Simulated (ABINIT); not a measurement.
# W (Tungsten): electron-phonon coupling, part 3 of 5

Wanted: the coupling constant λ of W (Tungsten) at ambient pressure.

ABINIT 10.8.3; DFT PBEsol, scalar-relativistic, plane waves, PseudoDojo norm-conserving pseudopotentials.

So far. Step 3 (Relaxing the cell and atoms): The volume changes by -0.9 % in this run and stands -0.9 % from the first cell. Step 4 (Ground state): The cell stands at -0.22 GPa: the relaxation ran with a smoothed and higher cutoff, and the difference is a stress of the finite basis. The relaxed cell has a = 3.155 Å (conventional setting).

### 7. Interpolated phonon bands

anaddb transforms the dynamical matrices to force constants and back along the path; points of the mesh come back as solved, but for the sum rule and, in polar crystals, the LO-TO term at Γ; the rest is interpolation.

The input, anaddb.abi:

```
ddb_filepath "all_DDB"
output_file "anaddb.abo"
outdata_prefix "anaddb"
ifcflag 1
ngqpt 4 4 4
nqshft 1
q1shft 0.0 0.0 0.0
asr 1
chneut 0
dipdip 0
dipquad 0
quadquad 0
enunit 0
eivec 0
nph1l 62
qph1l 
    0.0 0.0 0.0 1.0
    0.05 -0.05 0.05 1.0
    0.1 -0.1 0.1 1.0
    0.15 -0.15 0.15 1.0
    0.2 -0.2 0.2 1.0
    0.25 -0.25 0.25 1.0
    0.3 -0.3 0.3 1.0
    0.35 -0.35 0.35 1.0
    0.4 -0.4 0.4 1.0
    0.45 -0.45 0.45 1.0
    0.5 -0.5 0.5 1.0
    0.45 -0.45 0.5 1.0
    0.4 -0.4 0.5 1.0
    0.35 -0.35 0.5 1.0
    0.3 -0.3 0.5 1.0
    0.25 -0.25 0.5 1.0
    0.2 -0.2 0.5 1.0
    0.15 -0.15 0.5 1.0
    0.1 -0.1 0.5 1.0
    0.05 -0.05 0.5 1.0
    0.0 0.0 0.5 1.0
    0.0 0.0 0.45 1.0
    0.0 0.0 0.4 1.0
    0.0 0.0 0.35 1.0
    0.0 0.0 0.3 1.0
    0.0 0.0 0.25 1.0
    0.0 0.0 0.2 1.0
    0.0 0.0 0.15 1.0
    0.0 0.0 0.1 1.0
    0.0 0.0 0.05 1.0
    0.0 0.0 0.0 1.0
    0.025 0.025 0.025 1.0
    0.05 0.05 0.05 1.0
    0.075 0.075 0.075 1.0
    0.1 0.1 0.1 1.0
    0.125 0.125 0.125 1.0
    0.15 0.15 0.15 1.0
    0.175 0.175 0.175 1.0
    0.2 0.2 0.2 1.0
    0.225 0.225 0.225 1.0
    0.25 0.25 0.25 1.0
    0.275 0.175 0.275 1.0
    0.3 0.1 0.3 1.0
    0.325 0.025 0.325 1.0
    0.35 -0.05 0.35 1.0
    0.375 -0.125 0.375 1.0
    0.4 -0.2 0.4 1.0
    0.425 -0.275 0.425 1.0
    0.45 -0.35 0.45 1.0
    0.475 -0.425 0.475 1.0
    0.5 -0.5 0.5 1.0
    0.25 0.25 0.25 1.0
    0.225 0.225 0.275 1.0
    0.2 0.2 0.3 1.0
    0.175 0.175 0.325 1.0
    0.15 0.15 0.35 1.0
    0.125 0.125 0.375 1.0
    0.1 0.1 0.4 1.0
    0.075 0.075 0.425 1.0
    0.05 0.05 0.45 1.0
    0.025 0.025 0.475 1.0
    0.0 0.0 0.5 1.0
```

The input, mrgddb.in:

```
all_DDB
merged
8
dfpt_gammao_DDB
dfpt_qo_DS1_DDB
dfpt_qo_DS2_DDB
dfpt_qo_DS3_DDB
dfpt_qo_DS4_DDB
dfpt_qo_DS5_DDB
dfpt_qo_DS6_DDB
dfpt_qo_DS7_DDB
```

Started as:

```
$ mrgddb < mrgddb.in > mrgddb.log
$ OMP_NUM_THREADS=1 anaddb anaddb.abi > anaddb.log
```

Numbers of over 12 decimals in the logs are rounded to 6 here.

anaddb.abo, the main output file:

```text
[banners, grids, parts of the stress and lines that vanish by symmetry left out]
-outvars_anaddb: echo values of input variables ----------------------

 Flags :
[...]
Phonon wavevector (reduced coordinates) :  0.00000  0.00000  0.00000
 Phonon energies in Hartree :
[...]
Phonon frequencies in cm-1    :
-  0.000000E+00  0.000000E+00  0.000000E+00
[...]
Phonon wavevector (reduced coordinates) :  0.05000 -0.05000  0.05000
 Phonon energies in Hartree :
[...]
Phonon frequencies in cm-1    :
-  3.201958E+01  3.201958E+01  5.072783E+01
[...]
Phonon wavevector (reduced coordinates) :  0.10000 -0.10000  0.10000
 Phonon energies in Hartree :
[...]
Phonon frequencies in cm-1    :
-  6.200012E+01  6.200012E+01  9.797990E+01
[...]
Phonon wavevector (reduced coordinates) :  0.15000 -0.15000  0.15000
 Phonon energies in Hartree :
[...]
Phonon frequencies in cm-1    :
-  8.843791E+01  8.843791E+01  1.394309E+02
  Phonon wavevector (reduced coordinates) :  0.20000 -0.20000  0.20000
 Phonon energies in Hartree :
[...]
Phonon frequencies in cm-1    :
-  1.107686E+02  1.107686E+02  1.737548E+02
  Phonon wavevector (reduced coordinates) :  0.25000 -0.25000  0.25000
 Phonon energies in Hartree :
[...]
Phonon frequencies in cm-1    :
-  1.294350E+02  1.294350E+02  1.993469E+02
  Phonon wavevector (reduced coordinates) :  0.30000 -0.30000  0.30000
 Phonon energies in Hartree :
[...]
Phonon frequencies in cm-1    :
-  1.454258E+02  1.454258E+02  2.136709E+02
  Phonon wavevector (reduced coordinates) :  0.35000 -0.35000  0.35000
 Phonon energies in Hartree :
[...]
Phonon frequencies in cm-1    :
-  1.594009E+02  1.594009E+02  2.146917E+02
  Phonon wavevector (reduced coordinates) :  0.40000 -0.40000  0.40000
 Phonon energies in Hartree :
[...]
Phonon frequencies in cm-1    :
-  1.709954E+02  1.709954E+02  2.039142E+02
  Phonon wavevector (reduced coordinates) :  0.45000 -0.45000  0.45000
 Phonon energies in Hartree :
[...]
Phonon frequencies in cm-1    :
-  1.789124E+02  1.789124E+02  1.889377E+02
  Phonon wavevector (reduced coordinates) :  0.50000 -0.50000  0.50000
 Phonon energies in Hartree :
[...]
Phonon frequencies in cm-1    :
-  1.817495E+02  1.817495E+02  1.817495E+02
  Phonon wavevector (reduced coordinates) :  0.45000 -0.45000  0.50000
 Phonon energies in Hartree :
[...]
Phonon frequencies in cm-1    :
-  1.803252E+02  1.828734E+02  1.830401E+02
  Phonon wavevector (reduced coordinates) :  0.40000 -0.40000  0.50000
 Phonon energies in Hartree :
[...]
Phonon frequencies in cm-1    :
-  1.762952E+02  1.855868E+02  1.866889E+02
  Phonon wavevector (reduced coordinates) :  0.35000 -0.35000  0.50000
 Phonon energies in Hartree :
[...]
Phonon frequencies in cm-1    :
-  1.702967E+02  1.882512E+02  1.921024E+02
[...]
Phonon wavevector (reduced coordinates) :  0.17500  0.17500  0.32500
 Phonon energies in Hartree :
[...]
Phonon frequencies in cm-1    :
-  1.684259E+02  1.736700E+02  1.922249E+02
  Phonon wavevector (reduced coordinates) :  0.15000  0.15000  0.35000
 Phonon energies in Hartree :
[...]
Phonon frequencies in cm-1    :
-  1.651370E+02  1.692174E+02  1.981082E+02
  Phonon wavevector (reduced coordinates) :  0.12500  0.12500  0.37500
 Phonon energies in Hartree :
[...]
Phonon frequencies in cm-1    :
-  1.617479E+02  1.629378E+02  2.042606E+02
  Phonon wavevector (reduced coordinates) :  0.10000  0.10000  0.40000
 Phonon energies in Hartree :
[...]
Phonon frequencies in cm-1    :
-  1.550783E+02  1.583854E+02  2.102538E+02
  Phonon wavevector (reduced coordinates) :  0.07500  0.07500  0.42500
 Phonon energies in Hartree :
[...]
Phonon frequencies in cm-1    :
-  1.464227E+02  1.552882E+02  2.155981E+02
  Phonon wavevector (reduced coordinates) :  0.05000  0.05000  0.45000
 Phonon energies in Hartree :
[...]
Phonon frequencies in cm-1    :
-  1.383076E+02  1.527586E+02  2.198186E+02
  Phonon wavevector (reduced coordinates) :  0.02500  0.02500  0.47500
 Phonon energies in Hartree :
[...]
Phonon frequencies in cm-1    :
-  1.324150E+02  1.510938E+02  2.225229E+02
  Phonon wavevector (reduced coordinates) :  0.00000  0.00000  0.50000
 Phonon energies in Hartree :
[...]
Phonon frequencies in cm-1    :
-  1.302451E+02  1.505122E+02  2.234540E+02
-
```

It took 0.52 s on 1 thread of Arm Neoverse V1, shared host.

Read from the output:

| Quantity | Value |
| --- | --- |
| lowest frequency on the path | 0 cm⁻¹ |

Anaddb. Phonon branches along the path, in cm⁻¹:

```tsv
point	branch 1	branch 2	branch 3
Γ	0	0	0
halfway	129	129	199
H	182	182	182
halfway	156	186	205
N	130	150	224
halfway	100	101	163
Γ	0	0	0
halfway	131	131	171
P	178	178	178
halfway	172	193	193
H	182	182	182
jump to P	178	178	178
halfway	162	163	204
N	130	150	224
```

The phonon branches as a text plot (rows in cm⁻¹):

```
    219 |        *         ****                                **
    210 |       *        **    *                              *
    200 |     **  *     *       *                            *
    191 |          *  ****                   **   ******    *
    182 |          ****   *                 *  ***    ******
    172 |    *    *   **                   *  ** *   *     ***
    163 |        *      *  *     *           *    ***        **
    154 |                *  **            * *                 ***
    144 |       *         *   **
    135 |   *              **   * *        *                   **
    126 |     **             ****        *
    116 |
    107 |    *                     *      *
     98 |  *                     *
     88 |   *                     *     *
     79 |                         *      *
     70 |                          **
     61 |  *                       *
     51 | *                             *
     42 |                           *  *
     33 | *                          *
     23 |                            * *
     14 |
      5 |*                            *
         Γ           H       N        Γ         P        H|P    N
```

All branches are real along the path.

### 8. Sums over the zone

Sums over the zone need many more wavevectors than were solved, so the interpolation is sampled on a dense mesh.

The input, anaddb.abi:

```
ddb_filepath "all_DDB"
output_file "anaddb.abo"
outdata_prefix "anaddb"
ifcflag 1
ngqpt 4 4 4
nqshft 1
q1shft 0.0 0.0 0.0
asr 1
chneut 0
dipdip 0
dipquad 0
quadquad 0
prtdos 2
ng2qpt 20 20 20
dosdeltae 4.5563e-06
ntemper 11
temperinc 100.0
tempermin 0.0
```

Started as:

```
$ OMP_NUM_THREADS=1 anaddb anaddb.abi > anaddb.log
```

anaddb.abo, the main output file:

```text
[banners, grids, parts of the stress and lines that vanish by symmetry left out]
-outvars_anaddb: echo values of input variables ----------------------

 Flags :
     ifcflag         1
 Miscellaneous information :
         asr         1
      chneut         0
 Interatomic Force Constants Inputs :
      dipdip         0
     dipquad         0
    quadquad         0
      ifcana         0
      ifcout         0
 Description of grid 1 :
        brav         1
       ngqpt         4         4         4
      nqshft         1
      q1shft
                     0.00000000E+00  0.00000000E+00  0.00000000E+00
 Phonon DOS information :
   dosdeltae  4.55630000E-06
    dossmear  4.55633525E-06
 Description of grid 2 (Fourier interp. or BZ sampling):
      ng2qpt        20        20        20
      ngrids         4
      q2shft         0.00000000E+00  0.00000000E+00  0.00000000E+00

================================================================================

 read the DDB information and perform some checks

  ==== Info on the Cryst% object ====
 Real(R)+Recip(G) space primitive vectors, cartesian coordinates (Bohr,Bohr^-1):
 R(1)= -2.9810343  2.9810343  2.9810343  G(1)=  0.0000000  0.1677270  0.1677270
 R(2)=  2.9810343 -2.9810343  2.9810343  G(2)=  0.1677270  0.0000000  0.1677270
 R(3)=  2.9810343  2.9810343 -2.9810343  G(3)=  0.1677270  0.1677270  0.0000000
 Unit cell volume ucvol=  1.0596462E+02 bohr^3
 Angles (23,13,12)=  1.09471221E+02  1.09471221E+02  1.09471221E+02 degrees
 Time-reversal symmetry is present
 Reduced atomic positions [iatom, xred, symbol]:
    1)    0.0000000  0.0000000  0.0000000   W

 DDB file with 8 blocks has been read.

================================================================================

 Calculation of the interatomic forces

       Homogeneous q point set in the B.Z.
 Grid q points  :       64
  1)   0.00000000E+00  0.00000000E+00  0.00000000E+00
  2)   2.50000000E-01  0.00000000E+00  0.00000000E+00
  3)   5.00000000E-01  0.00000000E+00  0.00000000E+00
  4)  -2.50000000E-01  0.00000000E+00  0.00000000E+00
  5)   0.00000000E+00  2.50000000E-01  0.00000000E+00
  6)   2.50000000E-01  2.50000000E-01  0.00000000E+00
  7)   5.00000000E-01  2.50000000E-01  0.00000000E+00
  8)  -2.50000000E-01  2.50000000E-01  0.00000000E+00
  9)   0.00000000E+00  5.00000000E-01  0.00000000E+00
 10)   2.50000000E-01  5.00000000E-01  0.00000000E+00
 11)   5.00000000E-01  5.00000000E-01  0.00000000E+00
 12)  -2.50000000E-01  5.00000000E-01  0.00000000E+00
 13)   0.00000000E+00 -2.50000000E-01  0.00000000E+00
 14)   2.50000000E-01 -2.50000000E-01  0.00000000E+00
[...]
58)   2.50000000E-01  5.00000000E-01 -2.50000000E-01
 59)   5.00000000E-01  5.00000000E-01 -2.50000000E-01
 60)  -2.50000000E-01  5.00000000E-01 -2.50000000E-01
 61)   0.00000000E+00 -2.50000000E-01 -2.50000000E-01
 62)   2.50000000E-01 -2.50000000E-01 -2.50000000E-01
 63)   5.00000000E-01 -2.50000000E-01 -2.50000000E-01
 64)  -2.50000000E-01 -2.50000000E-01 -2.50000000E-01

 The interatomic forces have been obtained

================================================================================

 Calculation of phonon density of states

 Average speed of sound partial sums:     0.1538470560E-02 (at units)
-                                   =           3.3657 [km/s]

 Debye frequency from partial sums:     0.1267221555E-02 (Ha)
-                                 =     0.8337917289E+01 (THz)
-Debye temperature from partial sums:     0.4001569179E+03 (K)

 Average speed of sound:     0.1646063802E-02 (at units)
-                      =           3.6011 [km/s]

 Debye frequency from DOS:     0.1355844944E-02 (Ha)
-                        =     0.8921031179E+01 (THz)
-Debye temperature from DOS:     0.4281419709E+03 (K)

-
```

Elapsed: 0.66 s, on 1 thread.

This step gave:

- share of modes beyond 3i cm⁻¹ on the dense interpolated mesh: 0
- zero-point energy per atom: 29.9 meV
- heat capacity at 300 K: 23.69 J/(mol atoms K)
- vibrational entropy at 300 K: 32.84 J/(mol atoms K)

Tetrahedra. Table of phonon density of states by wavenumber; read off at these points:

```tsv
wavenumber (cm⁻¹)	phonon density of states (1/cm⁻¹/cell)
0.0	0
10.0	2.0e-5
20.0	9.0e-5
30.0	3.6e-4
40.0	7.3e-4
50.0	0.00116
60.0	0.00175
70.0	0.0025
80.0	0.00348
90.0	0.00472
100.0	0.00639
110.0	0.00879
120.0	0.0125
130.0	0.0203
140.0	0.0268
150.0	0.0336
160.0	0.0395
163.0	0.0413
170.0	0.0302
180.0	0.0251
190.0	0.0168
200.0	0.0283
210.0	0.0363
220.0	0.00607
230.0	0
```

Harmonic thermodynamic functions per atom, summed over the density of states scaled to three modes an atom; melting is ignored. Thermodynamic functions:

```tsv
T (K)	F_vib (meV/atom)	S (J/mol-atom/K)	C_V (J/mol-atom/K)
0	29.9	0	0
50	29.64	2.084	6.037
100	26.63	9.83	16.22
200	8.91	23.49	22.25
300	-20.56	32.84	23.69
400	-58.32	39.74	24.23
500	-102.4	45.17	24.48
600	-151.6	49.65	24.62
700	-205.1	53.45	24.71
800	-262.3	56.76	24.76
900	-322.6	59.67	24.8
1000	-385.9	62.29	24.83
```

At 300 K the heat capacity has reached 95 % of the Dulong-Petit value.

### 9. Levels on a dense mesh

The coupling is a sum over pairs of states at the Fermi level and needs a much denser mesh than the density does.

The input, nscf.abi:

```
# bands on a dense mesh
iscf -2
getden_filepath "gso_DEN"
tolwfr 1.0d-16
nbdbuf 2
prtwf 1

# basis, mesh and filling
ecut 31.0
ngkpt 24 24 24
nshiftk 1
shiftk 0.0 0.0 0.0
istwfk *1
occopt 7
tsmear 0.01
nband 13
nstep 100
diemac 1000000.0
prtebands 0
prtgsr 0

# cell and atoms
acell 3*1.0 Angstrom
rprim 
    -1.577495407 1.577495407 1.577495407
    1.577495407 -1.577495407 1.577495407
    1.577495407 1.577495407 -1.577495407
ntypat 1
znucl 74
natom 1
typat 1
xred 
    0.0 0.0 0.0
pp_dirpath "./pseudo"
pseudos "W.upf"
```

Started as:

```
$ OMP_NUM_THREADS=1 mpirun -n 8 abinit nscf.abi > nscf.log
```

nscf.abo, the main output file:

```text
[banners, grids, parts of the stress and lines that vanish by symmetry left out]
- input  file    -> nscf.abi
- output file    -> nscf.abo
- root for input  files -> nscfi
[...]
Symmetries : space group Im -3 m (#229); Bravais cI (body-center cubic)
[...]
mpw =         911          nfft =       19683          nkpt =         413
[...]
== DATASET  1 ==================================================================
[...]
cutoff_energies: {ecut:  31.0, pawecutdg:  -1.0, }
[...]
-outvars: echo values of variables after computation
            acell      1.8897261259E+00  1.8897261259E+00  1.8897261259E+00 Bohr
================================================================================
```

Wall time 16 s (8 MPI ranks).

[end of part 3 of 5]

[Host names and launcher messages were left out of these logs when they were recorded.]

[Logs are printed without paths, hosts, clocks, repeated set-up lines and the standing remarks that a program may print on its own settings, such as how far it seeks lower states.]

[Hosts, paths, dates, database ids (printed as entryN), source tags and the programs' standing remarks are cut or masked in the printed files.]
